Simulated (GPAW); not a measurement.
# Quasiparticle gap of MgSe (P6_3mc) in GPAW

How does a plane-wave GW calculation on MgSe (P6_3mc) run from the first input to the gap?

Calculated with GPAW 26.7.0; LDA and many-body steps on it, plane waves.

### 1. Starting point

Symmetry: P6_3mc, No. 186, hexagonal system. Conventional cell: a = 4.221 Å, b = 4.221 Å, c = 6.817 Å, α = 90.00°, β = 90.00°, γ = 120.00°. Nearest to Mg lie 4 Se at 2.57 to 2.58 Å. Se has 4 Mg at 2.57 to 2.58 Å nearest. Farther neighbours and most contacts between anions are not listed.

The cell and positions are those that the Materials Project relaxed with its own functionals (PBE, PBE+U or r2SCAN), kept fixed. This is not the form that MgSe usually takes at ambient conditions.

### 2. Ground state

This step: GPAW 26.7.0; DFT, LDA, plane waves, PAW.

The ground-state density comes first.

Contents of run.py:

```python
import json
import numpy as np
from gpaw.mpi import world
from ase import Atoms
from gpaw import GPAW, PW, FermiDirac

atoms = Atoms(['Mg', 'Mg', 'Se', 'Se'],
    cell=[[4.2214672133, 0.0000000000, 0.0000000000],
      [-2.1107336067, 3.6558978480, 0.0000000000],
      [0.0000000000, 0.0000000000, 6.8167178300]],
    scaled_positions=[[0.6666666667, 0.3333333333, 0.4983122400],
      [0.3333333333, 0.6666666667, 0.9983122400],
      [0.6666666667, 0.3333333333, 0.8766877600],
      [0.3333333333, 0.6666666667, 0.3766877600]],
    pbc=(True, True, True))
calc = GPAW(mode=PW(450),
    xc='LDA',
    kpts={'size': (6, 6, 4), 'gamma': True},
    occupations=FermiDirac(0.001),
    nbands=-8,
    convergence={'density': 1e-6, 'bands': -3},
    maxiter=100,
    txt='gs.txt')
atoms.calc = calc
res = {'energy': atoms.get_potential_energy()}
kpts = calc.get_ibz_k_points()
res['kpts'] = kpts
res['eigenvalues'] = [calc.get_eigenvalues(kpt=k) for k in range(len(kpts))]
res['n_electrons'] = calc.get_number_of_electrons()
calc.write('gs.gpw')

if world.rank == 0:
    with open('result.json', 'w') as f:
        json.dump(res, f, default=lambda x: x.tolist())
```

Launch:

```
mpirun -n 4 gpaw python run.py
```

Numbers of over 12 decimals in the logs are rounded to 6 here.

What it wrote:

```text
__  _  _
 | _ |_)|_||  |
 |__||  | ||/\| - 26.7.0

Input parameters:
  mode=PW(ecut=450.000000),
  convergence={'density': 1e-06, 'bands': -3},
  kpts=MonkhorstPack(size=(6, 6, 4), gamma=True),
  maxiter=100,
  nbands=-8,
  occupations=Occupations(name='fermi-dirac', width=0.001, fixmagmom=False),
  xc=XC(name='LDA')
  [... matrices ...]
Diagonalizing LCAO Hamiltonian
Converting LCAO to pw mode

        Mg
            Se

            Mg
        Se

Atoms  # Å, Bohr magnetons
|   | symbol |         x |        y |        z |    initial magnetic moments |
| 0 |     Mg |  2.110734 | 1.218633 | 3.396854 | ( 0.0000,  0.0000,  0.0000) |
| 1 |     Mg | -0.000000 | 2.437265 | 6.805213 | ( 0.0000,  0.0000,  0.0000) |
| 2 |     Se |  2.110734 | 1.218633 | 5.976133 | ( 0.0000,  0.0000,  0.0000) |
| 3 |     Se | -0.000000 | 2.437265 | 2.567774 | ( 0.0000,  0.0000,  0.0000) |

Unit cell  # Å
| periodic |         x |        y |        z |  lengths |     angles |
|      yes |  4.221467 | 0.000000 | 0.000000 | 4.221467 |  90.000000 |
|      yes | -2.110734 | 3.655898 | 0.000000 | 4.221467 |  90.000000 |
|      yes |  0.000000 | 0.000000 | 6.816718 | 6.816718 | 120.000000 |

Number of symmetries: 6
Symmetry operations  # r_c * U_cc + t_c -> r_c
|   | kind |            matrix            |
| 0 |  σ   |  1, 1, 0,  0,-1, 0,  0, 0, 1 |
| 1 |  E   |  1, 0, 0,  0, 1, 0,  0, 0, 1 |
| 2 |  C3  |  0, 1, 0, -1,-1, 0,  0, 0, 1 |
| 3 |  σ   |  0,-1, 0, -1, 0, 0,  0, 0, 1 |
| 4 |  σ   | -1, 0, 0,  1, 1, 0,  0, 0, 1 |
| 5 |  C3  | -1,-1, 0,  1, 0, 0,  0, 0, 1 |

BZ-sampling:
  Number of BZ points: 144
  Number of IBZ points: 24

  Monkhorst-Pack size: [6, 6, 4]
  Monkhorst-Pack shift: [0.083333, 0.083333, 0.125]

K-points  # in reciprocal-cell coordinates
|     |                                coordinates |     weight |
|   0 | (  0.00000000,   0.00000000,   0.00000000) | 0.00694444 |
|   1 | (  0.00000000,   0.00000000,   0.25000000) | 0.01388889 |
|   2 | (  0.00000000,   0.00000000,   0.50000000) | 0.00694444 |
|   3 | (  0.16666667,   0.00000000,  -0.25000000) | 0.04166667 |
|   4 | (  0.16666667,   0.00000000,   0.00000000) | 0.04166667 |
|   5 | (  0.16666667,   0.00000000,   0.25000000) | 0.04166667 |
|   6 | (  0.16666667,   0.00000000,   0.50000000) | 0.04166667 |
|   7 | (  0.33333333,  -0.16666667,   0.00000000) | 0.04166667 |
|   8 | (  0.33333333,  -0.16666667,   0.25000000) | 0.08333333 |
|   9 | (  0.33333333,  -0.16666667,   0.50000000) | 0.04166667 |
| ... |                                            |            |
|  23 | (  0.50000000,   0.50000000,   0.50000000) | 0.02083333 |

Plane wave coefficients: 2316
Cutoff: 450.000000 eV

Spin-components: 1 (collinear spins)
Bands:           24
Projectors:      20
Spin-degeneracy: 2
Datatype:        complex128

  Storage: CPU
  Wave functions: 21_169_152 bytes (5_292_288 per core)
  Projectors: 20_287_104 bytes (5_071_776 per core)
  [... matrices ...]
Parallelization:
  kpt:    4
  domain: 1
  band:   1

Density:
  Valence electrons: 32.0
  Components: 1
  Grid points: [21 21 35]
  Charge: 0.0  # |e|

Potential:
  Grid points: [21 21 35]

species:
  Mg:
    name:    Magnesium
    Z:       12.0
    valence: 10
    core:    2
    charge:  0.0  # [|e|]
    compensation charges:
      type: gauss
      rc: 0.33  # [Å]
      lmax: 2
    cutoffs:
      filter: 1.86  # [Å]
      core: 0.54  # [Å]
    projectors
    | kind |    occ | energy [eV] | rcut [Å] |
    |   2s |  2.000 |     -79.291 |    1.090 |
    |   3s |  2.000 |      -4.782 |    1.090 |
    |   2p |  6.000 |     -46.725 |    1.085 |
    |   3p |  0.000 |      -1.374 |    1.085 |
    |    d |        |       0.000 |    1.037 |

    Using partial waves for Mg as LCAO basis

  Se:
    name:    Selenium
    Z:       34.0
    valence: 6
    core:    28
    charge:  0.0  # [|e|]
    compensation charges:
      type: gauss
      rc: 0.27  # [Å]
      lmax: 2
    cutoffs:
      filter: 1.77  # [Å]
      core: 2.67  # [Å]
    projectors
    | kind |    occ | energy [eV] | rcut [Å] |
    |   4s |  2.000 |     -17.472 |    0.847 |
    |   4p |  4.000 |      -6.656 |    1.005 |
    |    s |        |       9.739 |    0.847 |
    |    p |        |      20.555 |    1.005 |
    |    d |        |       0.000 |    0.847 |

    Using partial waves for Se as LCAO basis

Reference energy: -142888.807314  # eV

eigensolver:
  PPCG
  Converge bands: -3
  niter=2

density mixing:
  MSR1-Mixer
  Pratt-step length: 0.05
  Maximum mixing coefficient: 0.75
  Old densities: 10
  SVD Regularization: 0.005
  Good broyden scale: 1.0
  Trust region scale: 1.0
  Backstep threshold: 4.0
  History deletion threshold: 6.0
  Fourier metric: weight=20.0, sigma=0.015

occupation numbers:
  Fermi-Dirac:
    width: 0.0010  # eV

poisson solver:
  ecut: 3600.000000  # eV

xc functional:
  name: None

Initialization done in: 0.732 s

convergence criteria:
- Maximum integral of absolute [dens]ity change: 1e-06 electrons / valence electron
- Maximum [total energy] change in last 3 cyles: 0.0005 eV / valence electron
- Maximum integral of absolute [eigenst]ate change: 4e-08 eV^2 / valence electron
maximum number of iterations: 100

SCF iterations
|iter     |     time |      energy | eigst |  dens |
|iter:   1|  |  -17.650943 | +0.48 |       |
|iter:   2|  |  -17.528567 | -0.92 | -1.12 |
|iter:   3|  |  -17.014784 | -1.31 | -1.16 |
|iter:   4|  |  -17.013976 | -3.06 | -1.80 |
|iter:   5|  |  -17.014092c| -3.85 | -2.26 |
|iter:   6|  |  -17.014104c| -5.28 | -3.40 |
|iter:   7|  |  -17.014106c| -6.18 | -3.83 |
|iter:   8|  |  -17.014106c| -7.17 | -4.84 |
|iter:   9|  |  -17.014106c| -7.46c| -5.26 |
|iter:  10|  |  -17.014106c| -8.07c| -5.75 |
|iter:  11|  |  -17.014106c| -8.45c| -6.40c|

Converged in 11 steps
SCF loop duration: 4.734 s (0.430 s/step)
Energy contributions relative to reference atoms: (reference = -142888.807314)
  [... matrices ...]
Energy contributions:
  Kinetic:          18.672997
  Coulomb:         -16.942882
  Zero:             -0.217753
  External:          0.000000
  Xc:              -18.526469
  Entropy:          -0.000000
  Spinorbit:         0.000000
  ----------------------------
  Free energy:     -17.014106
  Extrapolated:    -17.014106

dipole moment: (0.000016, 0.000028, 13.714442)  # |e|*Ang

Fermi level: 2.592
Eigenvalues  # (at kpt = [0.000, 0.000, 0.000])
| band index |      eig [eV] | occ [0-2] |
|          0 |       -72.037 |     2.000 |
|        ... |               |           |
|          8 |        -9.917 |     2.000 |
|          9 |        -9.337 |     2.000 |
|         10 |        -1.492 |     2.000 |
|         11 |         1.308 |     2.000 |
|         12 |         1.308 |     2.000 |
|         13 |         1.750 |     2.000 |
|         14 |         1.750 |     2.000 |
|         15 |         1.810 |     2.000 |
|         16 |         4.215 |     0.000 |
|         17 |         5.541 |     0.000 |
|         18 |         8.492 |     0.000 |
|         19 |         8.492 |     0.000 |
|         20 |         9.054 |     0.000 |
|         21 |         9.533 |     0.000 |
|         22 |         9.533 |     0.000 |
|         23 |        10.373 |     0.000 |

Gap: 2.405 eV
Transition (v -> c):
  (s=0, k=0, n=15, [0.00, 0.00, 0.00]) -> (s=0, k=0, n=16, [0.00, 0.00, 0.00])
No difference between direct/indirect transitions
# Writing to gs.gpw (mode='')
  [... matrices ...]
```

Elapsed: 6.9 s, on 4 MPI ranks of Arm Neoverse V2, shared host; peak memory 0.69 GiB.

Numbers from this step:

```yaml
total_energy: -17.01 eV
gap: 2.405 eV
k_of_the_valence_top: 0, 0, 0
k_of_the_conduction_bottom: 0, 0, 0
least_direct_gap: 2.405 eV
```

The gap is direct, at Γ.

### 3. Empty states on the mesh, 3×3×2 mesh, 94 bands

The sums over transitions need many empty states on a uniform mesh; this step solves for them.

Contents of run.py:

```python
import json
import numpy as np
from gpaw.mpi import world
from gpaw import GPAW

calc = GPAW('gs.gpw').fixed_density(kpts={'size': (3, 3, 2), 'gamma': True},
    nbands=109,
    convergence={'bands': 94},
    txt='nscf.txt')
calc.write('full.gpw', mode='all')
res = {}
kpts = calc.get_ibz_k_points()
res['kpts'] = kpts
res['eigenvalues'] = [calc.get_eigenvalues(kpt=k) for k in range(len(kpts))]
res['n_electrons'] = calc.get_number_of_electrons()

if world.rank == 0:
    with open('result.json', 'w') as f:
        json.dump(res, f, default=lambda x: x.tolist())
```

Launch:

```
mpirun -n 4 gpaw python run.py
```

What it wrote:

```text
Diagonalizing LCAO Hamiltonian
Converting LCAO to pw mode
convergence criteria:
- Maximum integral of absolute [eigenst]ate change: 4e-08 eV^2 / valence electron
maximum number of iterations: 100

SCF iterations
|iter     |     time |      energy | eigst |  dens |
|iter:   1|  |             | +3.83 |       |
|iter:   2|  |             | +2.57 |       |
|iter:   3|  |             | +1.44 |       |
[...]
|iter:  13|  |             | -6.75 |       |
|iter:  14|  |             | -7.15 |       |
|iter:  15|  |             | -7.56c|       |
SCF steps: 15
  __  _  _
 | _ |_)|_||  |
 |__||  | ||/\| - 26.7.0

Input parameters:
  mode=PW(ecut=450.000000),
  convergence={'bands': 94},
  gpts=array([21, 21, 35]),
  kpts=MonkhorstPack(size=(3, 3, 2), gamma=True),
  maxiter=100,
  nbands=109,
  occupations=Occupations(name='fermi-dirac', width=0.001, fixmagmom=False),
  parallel={},
  xc=XC(name='LDA')
# Writing to full.gpw (mode='all')
  [... matrices ...]

timing:  # [seconds]
  Total: 0.047  # ━━━━━━━━━━━━━━━━━━━━━━━━━━━━━━━━━━━━━━━━━━━━━━━━━━━━━━━━━━━
```

Wall time 12 s (4 MPI ranks); peak memory 0.68 GiB; 48 s of CPU time.

This step gave:

```yaml
gap: 2.405 eV
k_of_the_valence_top: 0, 0, 0
k_of_the_conduction_bottom: 0, 0, 0
least_direct_gap: 2.405 eV
k_points_computed: 6
lowest_point_of_the_top_converged_band_above_the_valence_top: 40.54 eV
```

On this mesh the gap is 2.405 eV.

### 4. Screening and self-energy, 3×3×2 mesh, 84 bands, screening to 50 eV

G0W0 replaces the xc potential by the self-energy, built once from these orbitals. Only a window of levels is corrected, while the sums run over the empty bands that the input names.

This step: G0W0 on LDA, plane waves, PAW.

Contents of run.py:

```python
import json
import numpy as np
from gpaw.mpi import world
from gpaw.response.g0w0 import G0W0

gw = G0W0('full.gpw',
    filename='gw',
    kpts=[0],
    bands=(14, 18),
    ecut=50,
    nbands=84,
    integrate_gamma='WS',
    ppa=True)
gw.calculate()
res = {mode: {k: v for k, v in r.items() if k != 'sigma_eskwn'}
       for mode, r in gw.all_results.items()}

if world.rank == 0:
    with open('result.json', 'w') as f:
        json.dump(res, f, default=lambda x: x.tolist())
```

Launch:

```
mpirun -n 4 gpaw python run.py
```

What it wrote:

```text
Using integrator: PointIntegrator
FrequencyGridDescriptor(from 0.000+0.000j to 0.000+27.211j eV, 2 points)
Nonperiodic BCs:  [False False False]
Using integrator: PointIntegrator
FrequencyGridDescriptor(from 0.000+0.000j to 0.000+27.211j eV, 2 points)
Nonperiodic BCs:  [False False False]
  ___  _ _ _
 |   || | | |
 | | || | | |
 |__ ||_____|
 |___|

BZ k-points: Symmetries present (total): 6

  [... matrices ...]
18 k-points: 3 x 3 x 2 Monkhorst-Pack grid + [0.000000,0.000000,1/4]
6 k-points in the irreducible part of the Brillouin zone
       k-points in crystal coordinates                weights
   0:     0.00000000    0.00000000    0.00000000          1/18
   1:     0.00000000    0.00000000    0.50000000          1/18
   2:     0.33333333    0.00000000    0.00000000          6/18
   3:     0.33333333    0.00000000    0.50000000          6/18
   4:     0.33333333    0.33333333    0.00000000          2/18
   5:     0.33333333    0.33333333    0.50000000          2/18

Distributing spins, k-points and bands (1 x 1 x 4) over 4 processes
Number of blocks: 1

Quasi particle states:
k-points (IBZ indices): [0]
Band range: (14, 18)
  [... matrices ...]
Computational parameters:
Plane wave cut-off: 50 eV
Number of bands: 84
Coulomb cutoff: None
Broadening: 0.1 eV

fxc modes: GW
Kernel: RPA
Using Godby-Needs plasmon-pole approximation:
  Fitting energy: i*E0, E0 = 1.000 Hartree
Summing all q:

Calculating screened Coulomb potential
No Coulomb truncation
FrequencyGridDescriptor(from 0.000+0.000j to 0.000+27.211j eV, 2 points)
Removing empty qpoint cache files...

Calculating chi0 body with:
    Ground state adapter containing:
    Number of spins: 1
    Number of kpoints: 18
    Number of irreducible kpoints: 6
    Number of completely occupied states: 16
    Number of partially occupied states: 16
    Occupied states memory: 3.768310546875 M / cpu

    Linear response parametrization:
    q_c: [0.0, 0.0, 0.0]
    Number of frequency points: 2
    Planewave cutoff: 50.0
    Number of bands: 84
    Number of planewaves: 97
    Broadening (eta): 1e-06
    comm.size: 4
    kncomm.size: 4
    blockcomm.size: 1

    Memory estimate of potentially large arrays:
        chi0_wGG: 0.287140 M / cpu
Integrating chi0 body.

Symmetries of q_c:
    Direct symmetries (Uq -> q): 6
    Indirect symmetries (TUq -> q): 6
In total 12 allowed symmetries.

  [... matrices ...]
6 groups of equivalent kpoints. 66.666667% reduction.

Integral kind: response function
Integrating chi0 head and wings.

Symmetries of q_c:
    Direct symmetries (Uq -> q): 6
    Indirect symmetries (TUq -> q): 6
In total 12 allowed symmetries.

  [... matrices ...]
6 groups of equivalent kpoints. 66.666667% reduction.

Integral kind: response function wings

Calculating chi0 body with:
    Ground state adapter containing:
    Number of spins: 1
    Number of kpoints: 18
    Number of irreducible kpoints: 6
    Number of completely occupied states: 16
    Number of partially occupied states: 16
    Occupied states memory: 3.768310546875 M / cpu

[... the further q-points ...]

Results:
f:      Occupation numbers
eps:     KS-eigenvalues [eV]
vxc:     KS vxc [eV]
exx:     Exact exchange [eV]
sigma:   Self-energies [eV]
dsigma:  Self-energy derivatives
Z:       Renormalization factors
qp:      QP-energies [eV]

k-point 0 (0): (0.000, 0.000, 0.000)                GW
band       f     eps     vxc     exx   sigma  dsigma       Z      qp
                                                                   GW
  14   1.000   1.750 -14.874 -17.563   2.224  -0.260   0.794   1.381
  15   1.000   1.810 -14.922 -17.454   2.129  -0.258   0.795   1.490
  16   0.000   4.215 -11.101  -6.818  -3.109  -0.221   0.819   5.176
  17   0.000   5.541 -10.353  -5.815  -3.335  -0.226   0.816   6.522
```

The job ended after 9.2 s (4 MPI ranks; peak memory 0.97 GiB).

Numbers from this step:

- G0W0 gap on the points computed: 3.686 eV
- least direct G0W0 gap on the computed points: 3.686 eV
- Z at the valence top: 0.7947
- Z at the conduction bottom: 0.8190
- starting gap on the mesh: 2.405 eV
- k of the valence top: 0, 0, 0
- k of the conduction bottom: 0, 0, 0

The gap on the mesh goes from 2.40 eV to 3.69 eV, a correction of +1.28 eV.

Limits: finite bands, cutoff and mesh; no spin-orbit coupling; coarse k mesh. v1 is the top filled band, c1 the lowest empty one. The levels before and after the correction (eV, zero at the valence-band top of each column):

```tsv
	conduction bottom	valence top
Kohn-Sham	2.40	0.00
G0W0	3.69	0.00
```

```tsv
	level	energy (eV)
Kohn-Sham	Γ v2	-0.060
Kohn-Sham	Γ v1	0.000
Kohn-Sham	Γ c1	2.405
Kohn-Sham	Γ c2	3.731
G0W0	Γ v2	-0.109
G0W0	Γ v1	0.000
G0W0	Γ c1	3.686
G0W0	Γ c2	5.032
```

### 5. Where the time went

Times are wall times on 4 MPI ranks of Arm Neoverse V2, shared host, good to a factor of about two.

```tsv
step	time	share	memory (GiB)
ground state	6.9 s	25 %	0.69
empty states on the mesh	12 s	43 %	0.68
screening and self-energy	9.2 s	33 %	0.97
```

### 6. Outcome

| Property | Result |
| --- | --- |
| LDA gap | 2.40 eV, direct |
| G0W0 gap on the mesh | 3.69 eV |
| GW settings | 3×3×2 mesh, 84 bands, screening to 50 eV, Godby-Needs plasmon pole |
| known limits | not at the basis limit; no spin-orbit coupling; coarse k mesh |

**Reading.** G0W0 moves the gap on the mesh from 2.40 eV to 3.69 eV (+1.28 eV), with Z of 0.79 and 0.82 at the edges. Only 1 of the mesh's irreducible points was corrected, so a valley elsewhere could overtake. Bands and cutoff are finite, so the gap is not at the basis limit. The miss can reach some tenths of an eV and take either sign; the mesh is an error of its own. These stock PAW sets were not made for GW; the filled d or f shell of Se lies in the frozen core, which bears on start and correction. In the G0W0 run levels were corrected at 1 k point alone, so a gap called «on the mesh» is the least over those, and an edge elsewhere would be missed. The 3×3×2 mesh is coarse for this cell, which bears on the long-range parts of exchange and screening. The many-body steps are scalar-relativistic: spin-orbit coupling is not in them.

[Paths, hosts, dates, memory and timing lines, banners, echoed tables and standing remarks are left out of the program output.]

[Logs are printed without paths, hosts, clocks, repeated set-up lines and the standing remarks that a program may print on its own settings, such as how far it seeks lower states.]

[Runs of the session that timed out or met a known fault of the program may be left out.]

[Hosts, paths, dates, database ids (printed as entryN), source tags and the programs' standing remarks are cut or masked in the printed files.]
